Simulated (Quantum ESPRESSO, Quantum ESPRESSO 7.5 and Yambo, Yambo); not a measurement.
## TlBr (Pm-3m): G0W0 with and without spin-orbit coupling

Aim: spinor G0W0 for TlBr (Pm-3m) beside the scalar-relativistic result.

Program: Quantum ESPRESSO 7.5 and Yambo 5.3.0. Level of theory: PBE and many-body steps on it, plane waves. Results are calculated unless marked as measured.

## Step 1: Set-up

Symmetry: Pm-3m, No. 221, cubic system. The conventional cell has a = 3.980 Å, b = 3.980 Å, c = 3.980 Å, α = 90.00°, β = 90.00°, γ = 90.00°. Nearest to Tl lie 8 Br at 3.45 Å. Nearest to Br lie 8 Tl at 3.45 Å. Farther neighbours and most contacts between anions are not listed.

As a file:

```cif
data_structure
_symmetry_space_group_name_H-M 'P 1'
_symmetry_Int_Tables_number 1
_cell_length_a 3.9800
_cell_length_b 3.9800
_cell_length_c 3.9800
_cell_angle_alpha 90.000
_cell_angle_beta 90.000
_cell_angle_gamma 90.000
_cell_volume 63.04
loop_
_atom_site_label
_atom_site_type_symbol
_atom_site_fract_x
_atom_site_fract_y
_atom_site_fract_z
_atom_site_occupancy
Tl1 Tl 0.00000 0.00000 0.00000 1
Br2 Br 0.50000 0.50000 0.50000 1
```

The cell and positions come from the Crystallography Open Database and are kept as given unless a step says otherwise. Spin-orbit coupling is left out unless a step names it.

## Step 2: Empty states on the mesh, 4×4×4 mesh, 126 bands

This step: Quantum ESPRESSO 7.5; DFT, PBE, plane waves, norm-conserving pseudopotentials.

The sums over transitions need many empty states on a uniform mesh; this step solves for them.

The input, pw.in:

```
&control
  calculation = 'nscf'
  prefix = 'x'
  outdir = 'o'
  pseudo_dir = 'pseudo'
/
&system
  ibrav = 0
  nat = 2
  ntyp = 2
  ecutwfc = 76.0
  nbnd = 126
  force_symmorphic = .true.
/
&electrons
  conv_thr = 1e-9
  electron_maxstep = 80
  diago_full_acc = .true.
  diago_thr_init = 5e-6
/
ATOMIC_SPECIES
  Tl 204.38 Tl.upf
  Br 79.904 Br.upf
CELL_PARAMETERS angstrom
  3.9800000000 0.0000000000 0.0000000000
  0.0000000000 3.9800000000 0.0000000000
  0.0000000000 0.0000000000 3.9800000000
ATOMIC_POSITIONS crystal
  Tl 0.0000000000 0.0000000000 0.0000000000
  Br 0.5000000000 0.5000000000 0.5000000000
K_POINTS automatic
  4 4 4 0 0 0
```

On the command line:

```sh
$ OMP_NUM_THREADS=1 mpirun -n 4 pw.x -nk 4 -in pw.in > pw.out
```

What it wrote:

```text
Program PWSCF v.7.5 starts

     This program is part of the open-source Quantum ESPRESSO suite
     for quantum simulation of materials; please cite
         "P. Giannozzi et al., J. Phys.:Condens. Matter 21 395502 (2009);
         "P. Giannozzi et al., J. Phys.:Condens. Matter 29 465901 (2017);
         "P. Giannozzi et al., J. Chem. Phys. 152 154105 (2020);
     in publications or presentations arising from this work. More details at

     Atomic positions and unit cell read from directory:
     o/x.save/

     Message from routine setup:
[...]
55.0355  55.1571  55.4642  56.1786  57.0943  57.7847  57.7847  59.0176
     [... 4 further rows ...]
    76.7802  76.7802  77.1858  77.8820  78.4911  78.7834  79.3217  79.9745
    79.9745  81.5156  82.4098  82.9910  83.4003  83.4446

          k = 0.0000 0.2500 0.2500 (  4741 PWs)   bands (ev):

     [... further k-points ...]

     highest occupied, lowest unoccupied level (ev):     7.5293    9.3938

     XML data file, pseudopotentials, collected wavefunctions

=------------------------------------------------------------------------------=
   JOB DONE.
=------------------------------------------------------------------------------=
```

Run time: 15 s. Hardware: 4 MPI ranks of Arm Neoverse V1, shared host; peak memory 0.41 GiB; 59 s of CPU time.

This step gave:

* gap: 1.864 eV
* k of the valence top: 0, 0, -0.5
* k of the conduction bottom: 0, 0, -0.5
* least direct gap: 1.864 eV
* k points computed: 10
* lowest point of the top converged band, above the valence top: 75.3596 eV

On this mesh the gap is 1.864 eV.

The density comes from a self-consistent run that is not shown.

## Step 3: Conversion and set-up

This step: Yambo 5.3.0; conversion and set-up on PBE, plane waves, norm-conserving pseudopotentials.

The states are converted to the many-body program's format and the q mesh is built.

On the command line:

```sh
$ (cd o/x.save; p2y > p2y.log; mv SAVE ../..); yambo > setup.log
```

What it wrote:

```text
 Yambo, version 5.3.0

 [02] CORE Variables Setup
 =========================

  [02.01] Unit cells
  ==================

  Cell kind             :  CUB
  Atoms in the cell     :  Tl  Br
  number of Tl atoms    :  1
  number of Br atoms    :  1

  List of atomic masses
  Mass of Tl    :  204.3800
  Mass of Br    :  79.90400

  List of atomic coordinates    : [cc]
  Tl1       :  0.000000  0.000000  0.000000  order 1
  Br1       :  3.760555  3.760555  3.760555  order 2

  Alat factors          :  7.521110  7.521110  7.521110 [a.u.]
  Direct lattice volume :  425.4473 [a.u.]
[...]
IBZ Q-points                                      :  10
 BZ  Q-points                                      :   64

 K/Q-points units:
 rlu = crystal or reduced units; cc = cartesian coordinates; iku = interal k-units

 Q [ 1]         [rlu]:  0.000000  0.000000  0.000000
 Q [ 2]         [rlu]:  0.000000  0.000000  0.250000
 Q [ 3]         [rlu]:  0.000000  0.000000 -0.500000
[...]
Q [ 8]         [rlu]:  0.250000  0.250000 -0.500000
 Q [ 9]         [rlu]:  0.250000 -0.500000 -0.500000
 Q [10]         [rlu]: -0.500000 -0.500000 -0.500000

  [03.01] X indexes
  =================

   [03.01.01] Sigma indexes
   ========================

 [06] Game Over & Game summary
```

## Step 4: Scalar-relativistic

Now the one-shot GW correction: screening in the RPA, then the self-energy of the levels asked for.

This step: G0W0 on PBE, plane waves, norm-conserving pseudopotentials.

The input, gw1.in:

```
HF_and_locXC
gw0
dyson
ppa
em1d
rim_cut
RandQpts= 1000000
RandGvec= 1 RL
EXXRLvcs= 76 Ry
VXCRLvcs= 304 Ry
Chimod= "HARTREE"
% BndsRnXp
 1 | 126 |
%
NGsBlkXp= 11.5 Ry
% LongDrXp
 1 | 1 | 1 |
%
% GbndRnge
 1 | 126 |
%
DysSolver= "n"
ExtendOut
PPAPntXp= 27.21138 eV
% QPkrange
 3 | 3 | 18 | 21 |
 1 | 1 | 18 | 21 |
%
```

On the command line:

```sh
$ OMP_NUM_THREADS=1 mpirun -n 4 yambo -F gw1.in -J gw1 -C gw1 > gw1.log
```

What it wrote:

```text
 Yambo, version 5.3.0

 [02] CORE Variables Setup
 =========================

  [... cell, symmetries and grids as in the set-up ...]

  [02.05] Energies & Occupations
  ==============================

  [X] === General ===
  [X] Electronic Temperature                        :  0.000000  0.000000 [eV K]
  [X] Bosonic    Temperature                        :  0.000000  0.000000 [eV K]
  [X] Finite Temperature mode                       : no
  [X] El. density                                   :  0.60275E+24 [cm-3]
  [X] Fermi Level                                   :  7.529349 [eV]

  [X] === Gaps and Widths ===
  [X] Conduction Band Min                           :  1.864467 [eV]
  [X] Valence Band Max                              :  0.000000 [eV]
  [X] Filled Bands                                  :  19
  [X] Empty Bands                                   :   20  126
  [X] Direct Gap                                    :  1.864467 [eV]
  [X] Direct Gap localized at k                     :  3
  [X] Indirect Gap                                  :  1.864467 [eV]
  [X] Indirect Gap between kpts                     :  3  3
  [X] Last valence band width                       :  1.916830 [eV]
  [X] 1st conduction band width                     :  5.155643 [eV]

 [03] Transferred momenta grid and indexing
 ==========================================

 IBZ Q-points                                      :  10
 BZ  Q-points                                      :   64

 K/Q-points units:
 rlu = crystal or reduced units; cc = cartesian coordinates; iku = interal k-units

 Q [ 1]         [rlu]:  0.000000  0.000000  0.000000
 Q [ 2]         [rlu]:  0.000000  0.000000  0.250000
 Q [ 3]         [rlu]:  0.000000  0.000000 -0.500000
 Q [ 4]         [rlu]:  0.000000  0.250000  0.250000
 Q [ 5]         [rlu]:  0.000000  0.250000 -0.500000
 Q [ 6]         [rlu]:  0.000000 -0.500000 -0.500000
 Q [ 7]         [rlu]:  0.250000  0.250000  0.250000
 Q [ 8]         [rlu]:  0.250000  0.250000 -0.500000
 Q [ 9]         [rlu]:  0.250000 -0.500000 -0.500000
 Q [10]         [rlu]: -0.500000 -0.500000 -0.500000

 [04] Coloumb potential Random Integration (RIM)
 ===============================================

  [04.01] RIM initialization
  ==========================

  * Diagonal components only detected *

  8 x (sBL volume)        :  0.072879 [a.u.]
  sBZ random points       :  1000000
  Points outside the sBZ  :   7992674
  RL volume               :  0.583034 [a.u.]
  Integrated volume       :  0.583568 [a.u.]

  [04.02] RIM integrals
  =====================

  Gamma point sphere radius             :  0.075768 [a.u.]
  Points outside the sphere             :   799758
  [Int_sBZ(q=0) 1/q^2]*(Vol_sBZ)^(-1/3) =:  7.677921
                                 should be <:  7.795600

  Summary of Coulomb integrals for non-metallic bands |Q|[au] RIM/Bare

  Q [1] 0.100000E-4 0.984904 * Q [2] 0.208852 1.050352
  Q [4] 0.295361 1.048056 * Q [7] 0.361742 1.034451
  Q [3] 0.417703 1.019613 * Q [5] 0.467007 1.017752
  Q [8] 0.511580 1.015471 * Q [6] 0.590722 1.012155
  Q [9] 0.626555 1.010963 * Q [10] 0.723483 1.008585

 [05] Dipoles
 ============

  [05.01] Setup: observables and procedures
  =========================================

 [06] Dynamic Dielectric Matrix (PPA)
 ====================================

 [WR./gw1//ndb.pp]---------------------------------------------------------------
  Brillouin Zone Q/K grids (IBZ/BZ)                :   10   64   10   64
  RL vectors                                       :   6031 [WF]
  Coulomb cutoff potential                         : none
  Electronic Temperature                           :  0.000000 [K]
  Bosonic    Temperature                           :  0.000000 [K]
  PPA    diel. fun.  energies                      : Perdew, Burke & Ernzerhof(X)+Perdew, Burke & Ernzerhof(C)
  wavefunctions                                    : Perdew, Burke & Ernzerhof(X)+Perdew, Burke & Ernzerhof(C)
  Global Gauge                                     : length
  X matrix size                                    :   341
  X band range                                     :    1  126
  X e/h energy range                               : -1.000000 -1.000000 [eV]
  X Time ordering                                  : R
  X Hxc Kernel                                     : HARTREE
  X Drude frequency                                :  0.000000  0.000000
  X poles                                          :  100.0000 [o/o]
  RL vectors in the sum                            :   6031
  [r,Vnl] included                                 : yes
  Field direction                                  :  0.577350E-5  0.577350E-5  0.577350E-5
  BZ energy Double Grid                            : no
  BZ energy DbGd points                            : 0
  BZ Q point size factor                           : -1.000000
  X Optical Averaged directions                    : none

 [07] Local Exchange-Correlation + Non-Local Fock
 ================================================

 [VXC] Plane waves :   38089
 [EXS] Plane waves :   4801

 QP @ state[ 1 ] K range:  1  1
 QP @ state[ 1 ] b range:  18  21
 QP @ state[ 2 ] K range:  3  3
 QP @ state[ 2 ] b range:  18  21

 [xc] Functional : Perdew, Burke & Ernzerhof(X)+Perdew, Burke & Ernzerhof(C)
 [xc] LIBXC used to calculate xc functional
  PP Number of Atomic Species                      :  2
  NLCC RL compoments                               :   38089
  PP Number of Atomic Species                      :  2
  NLCC RL compoments                               :   38089

 [xc] E_xc :  -27.31938 [Ha]
      E_xc :  -54.63876 [Ry]

  Local XC kind (lXC) : Perdew, Burke & Ernzerhof(X)+Perdew, Burke & Ernzerhof(C)
  Non-Local XC kind (nlXC) : Hartree-Fock

  Corrections @ K [1] :  [eV]
 <18|nlXC|18> = -18.77198  0.19472E-17 <18|lXC|18> = -13.88546 -0.94408E-16
 <19|nlXC|19> = -18.77191 -0.23277E-17 <19|lXC|19> = -13.88546  0.23602E-16
 <20|nlXC|20> = -4.239405 -0.28930E-17 <20|lXC|20> = -8.545525  0.000000
 <21|nlXC|21> = -4.239404  0.97016E-18 <21|lXC|21> = -8.545522  0.18882E-15

  Corrections @ K [3] :  [eV]
 <18|nlXC|18> = -19.69456  0.47247E-17 <18|lXC|18> = -14.77905 -0.47204E-15
 <19|nlXC|19> = -18.25607  0.72574E-19 <19|lXC|19> = -14.94127  0.70806E-16
 <20|nlXC|20> = -6.219976  0.22584E-17 <20|lXC|20> = -9.447303  0.94408E-16
 <21|nlXC|21> = -5.552796 -0.16714E-17 <21|lXC|21> = -10.01644  0.94408E-16

 [08] Dyson equation: Newton solver
 ==================================

  [08.01] G0W0 (W PPA)
  ====================

  [  GW  ] Bands range     :    1  126
  [GW/PPA] G damping       :  0.100000 [eV]

  QP @ state[ 1 ] K range:  1  1
  QP @ state[ 1 ] b range:  18  21
  QP @ state[ 2 ] K range:  3  3
  QP @ state[ 2 ] b range:  18  21

   Sc/G bands                                       :    1  126
   Sc/G damping                                     :  0.100000 ev
   Sc bands terminator                              : no
   Sx RL components                                 :   4801

   QP @ state[ 1 ] K range                          :  1  1
   QP @ state[ 1 ] b range                          :  18  21
   QP @ state[ 2 ] K range                          :  3  3
   QP @ state[ 2 ] b range                          :  18  21
   GF energies kind                                 : Perdew, Burke & Ernzerhof(X)+Perdew, Burke & Ernzerhof(C)
   GF WF`s kind                                     : Perdew, Burke & Ernzerhof(X)+Perdew, Burke & Ernzerhof(C)
   Xs energies kind                                 : Perdew, Burke & Ernzerhof(X)+Perdew, Burke & Ernzerhof(C)
   Xs WF`s kind                                     : Perdew, Burke & Ernzerhof(X)+Perdew, Burke & Ernzerhof(C)

 [11] Game Over & Game summary
```

This step gave:

```yaml
g0w0_gap_on_the_points_computed: 3.418 eV
starting_gap_on_the_mesh: 1.864 eV
k_of_the_valence_top: 0, 0, -0.5
k_of_the_conduction_bottom: 0, 0, -0.5
least_direct_g0w0_gap_on_the_computed_points: 3.418 eV
z_at_the_valence_top: 0.8091
z_at_the_conduction_bottom: 0.8332
```

The gap on the mesh goes from 1.86 eV to 3.42 eV, a correction of +1.55 eV.

## Step 5: Empty states on the mesh, 4×4×4 mesh, 252 bands

This step: Quantum ESPRESSO 7.5; DFT, PBE with spin-orbit coupling, plane waves, norm-conserving pseudopotentials.

Changes to pw.in since step 2:

```diff
@@ -11,4 +11,6 @@
   ecutwfc = 76.0
-  nbnd = 126
+  nbnd = 252
   force_symmorphic = .true.
+  noncolin = .true.
+  lspinorb = .true.
 /
```

On the command line:

```sh
$ OMP_NUM_THREADS=1 mpirun -n 4 pw.x -nk 4 -in pw.in > pw.out
```

What it wrote:

```text
[banner, memory and clock lines left out]
Program PWSCF v.7.5 starts

     Atomic positions and unit cell read from directory:
     o/x.save/

     Message from routine setup:
     using ibrav=0 with symmetry is DISCOURAGED, use correct ibrav instead

     G-vector sticks info

     bravais-lattice index     =            0
     lattice parameter (alat)  =       7.5211  a.u.
     unit-cell volume          =     425.4473 (a.u.)^3
     number of atoms/cell      =            2
     number of atomic types    =            2
     number of electrons       =        38.00
[...]
84.8361  84.8361  85.0781  85.0781

          k = 0.0000 0.0000-0.5000 (  4748 PWs)   bands (ev):

  -117.5246-117.5246 -77.7634 -77.7634 -57.5541 -57.5541 -57.5537 -57.5537
[...]
30.1748  30.1748  31.1492  31.1492  31.5821  31.5821  32.4286  32.4286
     [... 20 further rows ...]
    80.0382  80.0382  81.4390  81.4390  81.5211  81.5211  81.6661  81.6661
    82.3962  82.3962  83.2237  83.2237

          k = 0.0000 0.2500 0.2500 (  4741 PWs)   bands (ev):

     [... further k-points ...]

     highest occupied, lowest unoccupied level (ev):     7.5656    8.8171

     XML data file, pseudopotentials, collected wavefunctions
```

The job ended after 90 s (4 MPI ranks; peak memory 1 GiB).

This step gave:

| Item | Value |
| --- | --- |
| gap | 1.252 eV |
| k of the valence top | 0, 0, -0.5 |
| k of the conduction bottom | -0.5, -0.5, -0.5 |
| least direct gap | 1.652 eV |
| k points computed | 10 |
| lowest point of the top converged band, above the valence top | 74.9385 eV |

On this mesh the gap is 1.252 eV.

The density comes from a self-consistent run that is not shown, made with spin-orbit coupling and fully relativistic files.

[end of part 1 of 2]

[Paths, hosts, dates, memory and timing lines, banners, echoed tables and standing remarks are left out of the program output.]

[Logs are printed without paths, hosts, clocks, repeated set-up lines and the standing remarks that a program may print on its own settings, such as how far it seeks lower states.]

[Runs of the session that timed out or met a known fault of the program may be left out.]

[Hosts, paths, dates, database ids (printed as entryN), source tags and the programs' standing remarks are cut or masked in the printed files.]
